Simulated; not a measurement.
# Charge state +1 of N_Si in Si (Fd-3m)

Wanted: the geometry of N_Si at charge +1 in Si (Fd-3m), and the states that it brings. We take a cell of 64 host atoms with 1 Si taken out and 1 N put in.

Calculated with an electronic-structure code; plane-wave PAW DFT, PBE; relaxation and single points of a defect supercell at fixed charge in a uniform background.

## (1) Starting point

The cell holds 64 atoms: 63 Si and 1 N. Cell: a = 10.939 Å, b = 10.939 Å, c = 10.939 Å, α = 90.0°, β = 90.0°, γ = 90.0°. It derives from Si (space group Fd-3m). Nearest the centre at fractional (0.500, 0.500, 0.500): N57 at 0.00 Å, Si23 at 2.37 Å, Si38 at 2.37 Å, Si16 at 2.37 Å, Si61 at 2.37 Å, Si60 at 3.87 Å, Si19 at 3.87 Å, Si12 at 3.87 Å. The cell carries charge +1.

Structure file:

```xyz
64
Lattice="10.9391 0.0000 0.0000 0.0000 10.9391 0.0000 0.0000 0.0000 10.9391" Properties=species:S:1:pos:R:3 pbc="T T T"
Si    0.0000    0.0000    0.0000
Si    0.0000    2.7348    2.7348
Si    2.7348    0.0000    2.7348
Si    2.7348    2.7348    0.0000
Si    1.3674    1.3674    1.3674
Si    1.3674    4.1022    4.1022
Si    4.1022    1.3674    4.1022
Si    4.1022    4.1022    1.3674
Si    0.0000    0.0000    5.4695
Si    0.0000    2.7348    8.2043
Si    2.7348    0.0000    8.2043
Si    2.7348    2.7348    5.4695
Si    1.3674    1.3674    6.8369
Si    1.3674    4.1022    9.5717
Si    4.1022    1.3674    9.5717
Si    4.1022    4.1022    6.8369
Si    0.0000    5.4695    0.0000
Si    0.0000    8.2043    2.7348
Si    2.7348    5.4695    2.7348
Si    2.7348    8.2043    0.0000
Si    1.3674    6.8369    1.3674
Si    1.3674    9.5717    4.1022
Si    4.1022    6.8369    4.1022
Si    4.1022    9.5717    1.3674
Si    0.0000    5.4695    5.4695
Si    0.0000    8.2043    8.2043
Si    2.7348    5.4695    8.2043
Si    2.7348    8.2043    5.4695
Si    1.3674    6.8369    6.8369
Si    1.3674    9.5717    9.5717
Si    4.1022    6.8369    9.5717
Si    4.1022    9.5717    6.8369
Si    5.4695    0.0000    0.0000
Si    5.4695    2.7348    2.7348
Si    8.2043    0.0000    2.7348
Si    8.2043    2.7348    0.0000
Si    6.8369    1.3674    1.3674
Si    6.8369    4.1022    4.1022
Si    9.5717    1.3674    4.1022
Si    9.5717    4.1022    1.3674
Si    5.4695    0.0000    5.4695
Si    5.4695    2.7348    8.2043
Si    8.2043    0.0000    8.2043
Si    8.2043    2.7348    5.4695
Si    6.8369    1.3674    6.8369
Si    6.8369    4.1022    9.5717
Si    9.5717    1.3674    9.5717
Si    9.5717    4.1022    6.8369
Si    5.4695    5.4695    0.0000
Si    5.4695    8.2043    2.7348
Si    8.2043    5.4695    2.7348
Si    8.2043    8.2043    0.0000
Si    6.8369    6.8369    1.3674
Si    6.8369    9.5717    4.1022
Si    9.5717    6.8369    4.1022
Si    9.5717    9.5717    1.3674
N     5.4695    5.4695    5.4695
Si    5.4695    8.2043    8.2043
Si    8.2043    5.4695    8.2043
Si    8.2043    8.2043    5.4695
Si    6.8369    6.8369    6.8369
Si    6.8369    9.5717    9.5717
Si    9.5717    6.8369    9.5717
Si    9.5717    9.5717    6.8369
```

Known beforehand: the electronic dielectric constant, 12.98, and the static one, 12.98, from a response run on this crystal (DFPT, PBE) at that run's own cell.

The cell's shortest repeat is 10.9 Å.

The total moment is held at 2 μB.

## (2) Relaxing the atoms, PBE

Each atom starts 0.03 Å or so off its site in a random direction: a symmetric start keeps its symmetry, and would miss off-centre moves and Jahn–Teller distortions. Forces are taken at the zone centre alone. The cell holds 1 electron fewer than the neutral one, with a uniform background that keeps it neutral on the whole. The moment is locked at 2 μB to get this spin state; other moments, where tried, are runs of their own.

The input, qp1_M2.relax_smeared/input.yaml:

```yaml
crystal:
  lattice:
    - [5.46954298, 0.0, 0.0]
    - [0.0, 5.46954298, 0.0]
    - [0.0, 0.0, 5.46954298]
  atoms:
    - { symbol: Si, position: [0.0, 0.0, 0.0] }
    - { symbol: Si, position: [0.0, 0.5, 0.5] }
    - { symbol: Si, position: [0.5, 0.0, 0.5] }
    - { symbol: Si, position: [0.5, 0.5, 0.0] }
    - { symbol: Si, position: [0.25, 0.25, 0.25] }
    - { symbol: Si, position: [0.25, 0.75, 0.75] }
    - { symbol: Si, position: [0.75, 0.25, 0.75] }
    - { symbol: Si, position: [0.75, 0.75, 0.25] }
  supercell: [2, 2, 2]
  defects: [{ substitution: { at: 56, symbol: "N" } }]
total_charge: 1
basis:
  ecutwfc: 420
  xc_grid: 2
hamiltonian:
  xc: pbe
  pseudopotentials: { kind: paw, paw: { folder: soft_1 } }
kpoints:
  mp_grid: { grid: [1, 1, 1] }
magnetization:
  spin_polarized: true
  initial_magnetization: 2
  spin_locking: { lock_magnetization: hard }
scf:
  occupations: { method: fermi_dirac, width: 0.01 }
  max_iter: 100
output:
  forces: true
  charged_corrections: { epsilon: 12.98, static_epsilon: 12.98 }
relax:
  f_tol: 0.008
  max_steps: 80
  random_displacement: { amplitude: 0.03, seed: 6 }
checkpoint:
  write: "../qp1_M2.relax_smeared.run"
  compress: false
  write_wavefunctions: true
  write_every: 100000
```

Command:

```bash
> dft run input.yaml --threads 4 --pin off --max-ram 7536MiB --backend cpu --events-out ev --progress --plain --runs-dir out
```

Numbers of over 12 decimals in the logs are rounded to 6 here.

The program printed:

```text
[... repeated set-up lines and file paths are left out, and long positions are rounded to six places ...]
Engine: dft, aarch64-unknown-linux-gnu
Pseudopotentials: kind: paw
Pseudopotential: Si, paw, valence charge 4, recommended cutoff 420 eV (normal), soft_1/Si.paw
Pseudopotential: N, paw, valence charge 5, recommended cutoff 420 eV (normal), soft_1/N.paw
Functional definition: PBE
  parameter kappa = 0.804
  parameter beta = 0.066725
  exchange = pbe_x(kappa = kappa, mu = beta*pi^2/3)
  correlation = pbe_c(beta = beta)
Crystal: 64 atoms, lattice volume = 1309.010 Å³
Basis set: ecut = 420 eV, 25677 PW (Γ), exchange–correlation on 150×150×150 points (8 copies of the dense FFT grid, shifted against one another)
Bands: 193, of which v1, the nominal top of the filled ones, is band 128 counted from 1 (127 counted from 0)
Symmetry: 1 space group operations
k-points: 1
Non-local potential: Si, projectors of the file, l = 0: 2, l = 1: 2, l = 2: 1
Non-local potential: N, projectors of the file, l = 0: 2, l = 1: 2, l = 2: 1
PAW form: soft (Blöchl's): semilocal exchange-correlation on the pseudo side does not see the compensation charge
PAW one-centre angular grid: Si, 110 points (default); XC on 64 Gauss nodes
PAW one-centre angular grid: N, 110 points (default); XC on 64 Gauss nodes
Initial density: superposition of atomic densities (chi_scale 0.1, normalization cell, long waves kept (reshape's long-wave potential 0.40 eV rms))
Starting moments: Σ|m| = 2 μB on 64 of 64 sites
Initial wavefunctions: pseudopotential atomic-orbital guess
Functional: x = pbe(κ = 0.804, μ = 0.219515), c = pbe(β = 0.066725)
SCF iter   1: F=—  HF=-40446.525473 eV  |F-HF|=—  |Δ(HF+E_count)|=         —  Δρ=2.80e-2 (↑2.61e-2 ↓2.80e-2)  dr2=6.52e1  dr2_m=7.81e-2  M=2.000 μB ∫|m|=2.001 μB  β_m=0.30  ethr=3.10e-3  ⟨swp⟩=7.0  Hψ=1944  notcnv=0  defer=52
preconditioner: auto → Resta (q_TF=auto, 2.079 Å⁻¹)  ε∞=5.2  [insulator: Δε(μ)=0.068 eV  Ē_g=7.992 eV  σ=0.010 eV  W_gap=0.94  n_scr=202 (ndim 8)  ℏωp=16.4 eV  f_vac=0.000  D(μ)=6.58/eV (n_scr^D=18)  ε∞_Penn≈5.2]
spin=Collinear: Resta preconditioning applied to the charge; magnetization (m = ρ↑ − ρ↓) channel mixes plain (no charge-response kernel on spin).
SCF iter   2: F=—  HF=-40440.581343 eV  |F-HF|=—  |Δ(HF+E_count)|=    5.94e0  Δρ=1.87e-2 (↑1.87e-2 ↓1.86e-2)  dr2=1.88e1  dr2_m=7.63e-3  M=2.000 μB ∫|m|=2.002 μB  β_m=0.39  ethr=3.10e-3  ⟨swp⟩=3.0  Hψ=816  notcnv=0  defer=107
SCF iter   3: F=—  HF=-40438.102874 eV  |F-HF|=—  |Δ(HF+E_count)|=    2.48e0  Δρ=1.21e-2 (↑1.21e-2 ↓1.21e-2)  dr2=8.68e0  dr2_m=3.50e-3  M=2.000 μB ∫|m|=2.011 μB  β_m=0.60  ethr=3.10e-3  ⟨swp⟩=2.0  Hψ=701  notcnv=0  defer=111
SCF iter   4: F=—  HF=-40436.409295 eV  |F-HF|=—  |Δ(HF+E_count)|=    1.69e0  Δρ=2.03e-3 (↑1.95e-3 ↓2.03e-3)  dr2=3.13e-1  dr2_m=6.68e-4  M=2.000 μB ∫|m|=2.061 μB  β_m=0.61  ethr=3.10e-3  ⟨swp⟩=2.0  Hψ=380  notcnv=0  defer=111
SCF iter   5: F=—  HF=-40436.448414 eV  |F-HF|=—  |Δ(HF+E_count)|=   3.91e-2  Δρ=8.48e-4 (↑8.23e-4 ↓8.48e-4)  dr2=3.64e-2  dr2_m=2.42e-4  M=2.000 μB ∫|m|=2.077 μB  β_m=0.80  ethr=1.22e-4  ⟨swp⟩=3.0  Hψ=638  notcnv=0  defer=116
SCF iter   6: F=—  HF=-40436.494935 eV  |F-HF|=—  |Δ(HF+E_count)|=   4.65e-2  Δρ=1.69e-4 (↑1.69e-4 ↓1.56e-4)  dr2=3.11e-3  dr2_m=1.57e-5  M=2.000 μB ∫|m|=2.083 μB  β_m=0.81  ethr=1.42e-5  ⟨swp⟩=3.0  Hψ=552  notcnv=0  defer=116
SCF iter   7: F=—  HF=-40436.497442 eV  |F-HF|=—  |Δ(HF+E_count)|=   2.51e-3  Δρ=5.39e-5 (↑4.49e-5 ↓5.39e-5)  dr2=1.76e-4  dr2_m=7.18e-6  M=2.000 μB ∫|m|=2.084 μB  β_m=0.89  ethr=1.21e-6  ⟨swp⟩=2.5  Hψ=539  notcnv=0  defer=116
SCF iter   8: F=—  HF=-40436.496923 eV  |F-HF|=—  |Δ(HF+E_count)|=   5.19e-4  Δρ=2.23e-5 (↑1.38e-5 ↓2.23e-5)  dr2=2.67e-5  dr2_m=1.55e-6  M=2.000 μB ∫|m|=2.084 μB  β_m=0.93  ethr=6.87e-8  ⟨swp⟩=2.0  Hψ=584  notcnv=0  defer=116
SCF iter   9: F=—  HF=-40436.496941 eV  |F-HF|=—  |Δ(HF+E_count)|=   1.76e-5  Δρ=7.78e-6 (↑4.90e-6 ↓7.78e-6)  dr2=1.82e-6  dr2_m=3.49e-7  M=2.000 μB ∫|m|=2.084 μB  β_m=0.97  ethr=1.04e-8  ⟨swp⟩=2.0  Hψ=584  notcnv=0  defer=116
SCF iter  10: F=—  HF=-40436.496942 eV  |F-HF|=—  |Δ(HF+E_count)|=   9.52e-7  Δρ=2.47e-6 (↑2.47e-6 ↓2.07e-6)  dr2=1.49e-7  dr2_m=5.33e-8  M=2.000 μB ∫|m|=2.084 μB  β_m=0.98  ethr=6.25e-10  ⟨swp⟩=4.0  Hψ=1027  notcnv=0
SCF iter  11: F=—  HF=-40436.496942 eV  |F-HF|=—  |Δ(HF+E_count)|=   5.44e-8  Δρ=1.61e-6 (↑5.95e-7 ↓1.61e-6)  dr2=6.04e-8  dr2_m=1.26e-8  M=2.000 μB ∫|m|=2.084 μB  β_m=0.99  ethr=5.81e-11  ⟨swp⟩=3.5  Hψ=907  notcnv=0
SCF iter  12: F=-40436.496942 eV  HF=-40436.496942 eV  |F-HF|=1.93e-9  |Δ(HF+E_count)|=   1.20e-8  Δρ=3.97e-7 (↑2.75e-7 ↓3.97e-7)  dr2=3.75e-9  dr2_m=1.22e-9  M=2.000 μB ∫|m|=2.084 μB  ethr=2.36e-11  ⟨swp⟩=3.0  Hψ=792  notcnv=0
SCF 1 converged in 12 iterations: F = -40436.496942 eV  dr2 = 3.75e-9
  greatest PAW one-centre occupation: 0.841 electrons in one spin orbital (limit 2), on the N atom at site 56 (counted from 0), in its partial waves of l = 0
relax step   1: F+E_penalty+E_count = -40436.49694164 eV  Δ(F+E_penalty+E_count) = +0.000e0 eV  max|allowed force component| = 1.319e0 eV/Å  Δτ_max = 0.0000 Å  (12 SCF iters, dr2 threshold 1.60e-6 eV, accepted)
[... the SCF cycles and remarks between the steps are left out from here to the last step ...]
relax step   2: F+E_penalty+E_count = -40437.91845540 eV  Δ(F+E_penalty+E_count) = -1.422e0 eV  max|allowed force component| = 6.600e-1 eV/Å  Δτ_max = 0.1971 Å  (6 SCF iters, dr2 threshold 1.00e-4 eV, accepted)
relax step   3: F+E_penalty+E_count = -40437.92250135 eV  Δ(F+E_penalty+E_count) = -4.046e-3 eV  max|allowed force component| = 6.572e-1 eV/Å  Δτ_max = 0.0012 Å  (3 SCF iters, dr2 threshold 2.72e-5 eV, accepted)
relax step   4: F+E_penalty+E_count = -40438.22913286 eV  Δ(F+E_penalty+E_count) = -3.066e-1 eV  max|allowed force component| = 4.047e-1 eV/Å  Δτ_max = 0.1958 Å  (6 SCF iters, dr2 threshold 1.00e-4 eV, accepted)
relax step   5: F+E_penalty+E_count = -40438.26316148 eV  Δ(F+E_penalty+E_count) = -3.403e-2 eV  max|allowed force component| = 9.611e-2 eV/Å  Δτ_max = 0.0577 Å  (6 SCF iters, dr2 threshold 6.21e-5 eV, accepted)
relax step   6: F+E_penalty+E_count = -40438.26700313 eV  Δ(F+E_penalty+E_count) = -3.842e-3 eV  max|allowed force component| = 2.383e-2 eV/Å  Δτ_max = 0.0152 Å  (7 SCF iters, dr2 threshold 5.77e-7 eV, accepted)
relax step   7: F+E_penalty+E_count = -40438.26772775 eV  Δ(F+E_penalty+E_count) = -7.246e-4 eV  max|allowed force component| = 1.707e-2 eV/Å  Δτ_max = 0.0090 Å  (7 SCF iters, accepted)
SCF iter   1: F=—  HF=-40438.268452 eV  |F-HF|=—  |Δ(HF+E_count)|=         —  Δρ=4.38e-5 (↑4.21e-5 ↓4.38e-5)  dr2=7.38e-5  dr2_m=1.23e-6  M=2.000 μB ∫|m|=2.109 μB  β_m=0.30  ethr=2.75e-7  ⟨swp⟩=4.5  Hψ=899  notcnv=0  defer=116
SCF iter   2: F=—  HF=-40438.268460 eV  |F-HF|=—  |Δ(HF+E_count)|=   7.78e-6  Δρ=3.20e-5 (↑3.07e-5 ↓3.20e-5)  dr2=3.63e-5  dr2_m=7.43e-7  M=2.000 μB ∫|m|=2.109 μB  β_m=0.65  ethr=2.88e-8  ⟨swp⟩=1.0  Hψ=444  notcnv=0  defer=116
SCF iter   3: F=—  HF=-40438.267815 eV  |F-HF|=—  |Δ(HF+E_count)|=   6.45e-4  Δρ=6.13e-6 (↑6.13e-6 ↓6.04e-6)  dr2=2.06e-6  dr2_m=3.73e-8  M=2.000 μB ∫|m|=2.109 μB  β_m=0.62  ethr=1.42e-8  ⟨swp⟩=2.0  Hψ=524  notcnv=0  defer=116
SCF iter   4: F=—  HF=-40438.267815 eV  |F-HF|=—  |Δ(HF+E_count)|=   8.85e-8  Δρ=2.75e-6 (↑2.44e-6 ↓2.75e-6)  dr2=3.62e-7  dr2_m=1.35e-8  M=2.000 μB ∫|m|=2.109 μB  β_m=0.62  ethr=8.05e-10  ⟨swp⟩=2.0  Hψ=528  notcnv=0  defer=116
iter 5 did not close the SCF: its close was put off for a magnetic moment that had not settled (scf_convergence_deferred on its scf_iter line)
SCF iter   5: F=-40438.267815 eV  HF=-40438.267815 eV  |F-HF|=1.42e-8  |Δ(HF+E_count)|=   1.31e-8  Δρ=9.80e-7 (↑7.55e-7 ↓9.80e-7)  dr2=2.57e-8  dr2_m=4.38e-9  M=2.000 μB ∫|m|=2.109 μB  β_m=0.78  ethr=2.50e-11  ⟨swp⟩=4.0  Hψ=1138  notcnv=0
iter 6 did not close the SCF: its close was put off for a magnetic moment that had not settled (scf_convergence_deferred on its scf_iter line)
SCF iter   6: F=-40438.267815 eV  HF=-40438.267815 eV  |F-HF|=1.96e-9  |Δ(HF+E_count)|=   2.39e-8  Δρ=3.10e-7 (↑2.11e-7 ↓3.10e-7)  dr2=2.14e-9  dr2_m=5.48e-10  M=2.000 μB ∫|m|=2.109 μB  β_m=0.89  ethr=1.00e-11  ⟨swp⟩=1.5  Hψ=923  notcnv=0
SCF iter   7: F=-40438.267815 eV  HF=-40438.267815 eV  |F-HF|=1.46e-11  |Δ(HF+E_count)|=   3.37e-9  Δρ=8.97e-8 (↑6.16e-8 ↓8.97e-8)  dr2=2.86e-10  dr2_m=4.53e-11  M=2.000 μB ∫|m|=2.109 μB  ethr=1.00e-12  ⟨swp⟩=1.0  Hψ=922  notcnv=0
SCF 8 converged in 7 iterations: F = -40438.267815 eV  dr2 = 2.86e-10
relax step   8: F+E_penalty+E_count = -40438.26781508 eV  Δ(F+E_penalty+E_count) = -8.734e-5 eV  max|allowed force component| = 7.413e-3 eV/Å  Δτ_max = 0.0032 Å  (7 SCF iters, accepted)
NSCF: frozen V_eff on 1 k-points
the band table was solved once a step of the walk had ended and its energy, with any forces and stress, was formed, with the checks that follow a solve (2368 applications of the Hamiltonian). They found nothing against the state; [...]
SCF converged after 7 iterations
Stability checked in part: among states of this total moment the steps that led to this state did not find it unstable. No probe was made; neither looks for a lower state of another moment (fixed_total_moment; see scf.lower_state_search)
Magnetization: 2.0000 μB (129.0000 up, 127.0000 down)
Absolute magnetization: 2.1128 μB (∫|ρ↑−ρ↓|, with the PAW one-centre terms)
Spin contamination: 0.0019 ħ² per cell (⟨S²⟩ above its minimum at these occupations)
Per-site moments (μB) at R_I (Å): [(0.00868594, 0.974776), (0.00846334, 0.974880), (0.00847042, 0.974710), [... 61 left out ...]
Free energy (F): -40438.267815 eV
Harris-Foulkes:  -40438.267815 eV  (|F-HF|=1.46e-11)
Internal energy: -40438.266787 eV  (E = F + TS)
E sigma→0 (E₀):  -40438.267301 eV
Entropy (-TS):   -0.001028 eV (-0.016 meV/atom)
Fermi energy:    5.980919 (↑ 6.300954, ↓ 5.968474) eV
--- Per-component energies (eV) ---
  E_band       = 233.920114
  E_kinetic    = 2654.021263
  E_local      = -1943.604528  (includes V_loc(G=0)·N_el)
  E_nonlocal   = 1451.944479
  E_hartree    = 618.665220
  E_xc         = -3586.594238
  E_vxc        = -3045.490405  (∫ρ·V_xc dr)
  E_paw        = -32355.787781  (= ΣΔE_a)
  E_vpaw       = -120.284221  (= ΣTr[D̂ρ^β])
  E_aug_tail   = 0.003112  (compensation charges beyond the density's cutoff)
  E_ewald      = -7276.914315
  E_smearing   = -0.001028  (= −TS)
  E_closure    = 0.000000  (closes the sum)
  E_deformation_potential = 12.181389  (in the stress; not in F)
  Σ components = -40438.267815   (vs F -40438.267815, Δ=0.00e0)
--- Forces (eV/Å), atoms counted from 1 ---
  atom   1  Si     0.00060054    -0.00023846    -0.00002631
  atom   2  Si     0.00079747    -0.00091863    -0.00068237
  [... 9 atoms left out ...]
  atom  12  Si     0.00075042    -0.00054158    -0.00089016
  [... 3 atoms left out ...]
  atom  16  Si    -0.00232881    -0.00116633     0.00167029
  [... 2 atoms left out ...]
  atom  19  Si     0.00155940    -0.00092215     0.00021299
  [... 3 atoms left out ...]
  atom  23  Si    -0.00277161     0.00229288    -0.00175103
  [... 4 atoms left out ...]
  atom  28  Si     0.00099953    -0.00039135    -0.00016665
  [... 9 atoms left out ...]
  atom  38  Si    -0.00185207     0.00137190     0.00122284
  [... 3 atoms left out ...]
  atom  42  Si    -0.00104175    -0.00040017    -0.00017712
  [... 1 atom left out ...]
  atom  44  Si     0.00041350    -0.00069173    -0.00032779
  [... 12 atoms left out ...]
  atom  57  N      0.00741318     0.00120174     0.00365920
  [... 3 atoms left out ...]
  atom  61  Si    -0.00291630    -0.00202420    -0.00245222
  [... 3 atoms left out ...]
  max |Σ_I F_I| component: 2.43e-6 eV/Å
--- Charged-cell corrections in eV (Makov–Payne, q = +1.000 e, ε = 12.980) ---
  F (periodic)     = -40438.267815  (uncorrected; the corrections below are reported, never added to it)
  E_corr1          = +0.143870  (monopole, q²α_M/2εL)
  F Makov-Payne    = -40438.123945  (F + E_corr1; no measured alignment; for a localised charge, not one spread in a band: unchecked)
  no potential alignment in this run, which stands beside a crystal: run the host's input off dft write-host-input, and read the two finished runs by dft place-levels (neither reads a slab, a wire or a sheet, whose cell leaves a vacuum)
--- Band table (eV) ---
  k-point 0 ↑: bands = ["-9.9787", "-5.7236", "-4.7670", "-4.7670", [... 185 left out ...] "10.4768", "10.6368", "10.6369", "10.6373"]
  k-point 0 ↓: bands = ["-9.8531", "-5.6967", "-4.7327", "-4.7327", [... 185 left out ...] "10.5170", "10.6788", "10.6789", "10.6807"]
--- Relaxed structure (8 steps of the walk, 8 accepted, 0 SCFs on fresh bases) ---
  F+E_penalty+E_count = -40438.26781508 eV   max|allowed force component| = 7.413e-3 eV/Å
  atoms:
    - { symbol: Si, position: [2.297690876094349e-5, 0.000364, -5.965011617964834e-5] }
    - { symbol: Si, position: [-0.000644, 0.250476, 0.250044] }
    [... 9 atoms left out ...]
    - { symbol: Si, position: [0.256397, 0.256691, 0.499438] }
    [... 3 atoms left out ...]
    - { symbol: Si, position: [0.392281, 0.391812, 0.607663] }
    [... 2 atoms left out ...]
    - { symbol: Si, position: [0.256364, 0.499853, 0.256253] }
    [... 3 atoms left out ...]
    - { symbol: Si, position: [0.392263, 0.608094, 0.391364] }
    [... 4 atoms left out ...]
    - { symbol: Si, position: [0.256081, 0.744303, 0.500184] }
    [... 9 atoms left out ...]
    - { symbol: Si, position: [0.609256, 0.391112, 0.390685] }
    [... 3 atoms left out ...]
    - { symbol: Si, position: [0.500584, 0.256733, 0.743555] }
    [... 1 atom left out ...]
    - { symbol: Si, position: [0.744111, 0.256286, 0.500524] }
    [... 12 atoms left out ...]
    - { symbol: N, position: [0.499368, 0.500852, 0.500364] }
    [... 3 atoms left out ...]
    - { symbol: Si, position: [0.608605, 0.608135, 0.607714] }
    [... 3 atoms left out ...]
```

Wall time 72 s (4 threads of Arm Neoverse V2, shared host); peak memory 1.6 GiB; 4.7 min of CPU time.

Relaxation path:

```csv
step,energy less that of the first step (eV),largest force component (eV/Å)
1,0.0000,1.3185
2,-1.4215,0.6600
3,-1.4256,0.6572
4,-1.7322,0.4047
5,-1.7662,0.0961
6,-1.7701,0.0238
7,-1.7708,0.0171
8,-1.7709,0.0074
```

The atoms that moved most (Å, from the sites as typed, ahead of the random displacement, the mean shift of all atoms taken out):

```csv
atom,dx,dy,dz,length
Si16,0.185,0.184,-0.185,0.320
Si23,0.185,-0.185,0.184,0.319
Si61,-0.184,-0.184,-0.184,0.319
Si38,-0.176,0.176,0.176,0.305
Si42,0.002,0.074,-0.066,0.099
Si59,-0.073,-0.002,-0.066,0.099
Si50,0.002,-0.066,0.074,0.099
Si60,-0.073,-0.066,-0.002,0.099
```

The largest force component ends at 0.0074 eV/Å, within the tolerance of 0.008 eV/Å. The energy fell by 1.77 eV, counted from the randomly displaced start.

Neighbours of N57 at the end:

```csv
atom,distance (Å)
Si23,2.042
Si16,2.043
Si61,2.046
Si38,2.080
Si28,3.765
Si27,3.765
Si58,3.767
Si19,3.768
Si12,3.768
Si50,3.769
Si42,3.769
Si60,3.770
Si59,3.771
Si34,3.784
Si51,3.785
Si44,3.785
```

(Continued in part 2 of 2.)

[Logs are printed without paths, hosts, clocks, repeated set-up lines and the standing remarks that a program may print on its own settings, such as how far it seeks lower states.]

[Hosts, paths, dates, database ids (printed as entryN), source tags and the programs' standing remarks are cut or masked in the printed files.]

[A defect's name tells the site on which it was built; relaxed atoms can leave that site.]

[For some hosts the program warned that the k-mesh of the response run may be too coarse for force constants and the static dielectric constant; such warnings are not shown here.]
